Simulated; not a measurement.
Consider RbCl (Pm-3m), space group Pm-3m.

```
Rb Cl
1.0
     3.78488    0.00000    0.00000
     0.00000    3.78488    0.00000
     0.00000    0.00000    3.78488
Rb Cl
1 1
Direct
  0.00000 0.00000 0.00000
  0.50000 0.50000 0.50000
```

Computed with an electronic-structure code: DFT LDA, scalar-relativistic, plane waves, PAW; PAW set soft_1. Settings: cutoff 550 eV, 8×8×8 k-mesh, 2×2×2 q-mesh, fixed occupations, PAW set soft 1. The PAW files were made for PBE and serve the other functionals too.

Phonopy on the run's constants, 15x15x15 mesh, Gaussian sigma 2.0 cm-1. Interpolated from a 2×2×2 q mesh, rough between the solved points.

**Question.** Predict the partial phonon density of states against wavenumber.

The top quarter of the spectrum is 92 % motion of Cl, the lightest element. Distinct peaks of the partial phonon density of states (Cl) stand at 116.8, 126.0, 133.8 and 146.9 cm⁻¹; the one at 147 cm⁻¹ is strongest.

The partial phonon density of states has structure finer than the step of the table below, so its rows give means over 10 cm⁻¹, whole bins alone (the curve runs from -10 to 198 cm⁻¹). Peaks (cm⁻¹: height): Cl 116.8: 0.0483, 126.0: 0.0432, 133.8: 0.0407, 146.9: 0.0754; Rb 58.0: 0.0667, 84.2: 0.0579.

The partial phonon density of states by wavenumber; means over each step; values in 1/cm⁻¹/cell:

```csv
wavenumber (cm⁻¹),Cl,Rb
0,2.8e-5,6.2e-5
10,1.6e-4,3.9e-4
20,6.5e-4,0.00172
30,0.00154,0.00451
40,0.00274,0.00977
50,0.00432,0.0251
60,0.00462,0.0602
70,0.00407,0.0503
80,0.00453,0.0540
90,0.00439,0.0459
100,0.0230,0.0167
110,0.0413,0.00619
120,0.0398,0.00768
130,0.0358,0.00538
140,0.0419,0.00393
150,0.0545,0.00338
160,0.0222,0.00169
170,0.0115,0.00197
180,0.00287,9.5e-4
190,2.5e-5,1.1e-5
```

Cost of the run (DFPT phonons, LDA, RbCl, 2 atoms, k-mesh 8×8×8, cutoff 550 eV, q-mesh 2×2×2): 25 s of wall time on 4 threads of Arm Neoverse V1, shared host.

[Logs are printed without paths, hosts, clocks, repeated set-up lines and the standing remarks that a program may print on its own settings, such as how far it seeks lower states.]

[Hosts, paths, dates, database ids (printed as entryN), source tags and the programs' standing remarks are cut or masked in the printed files.]
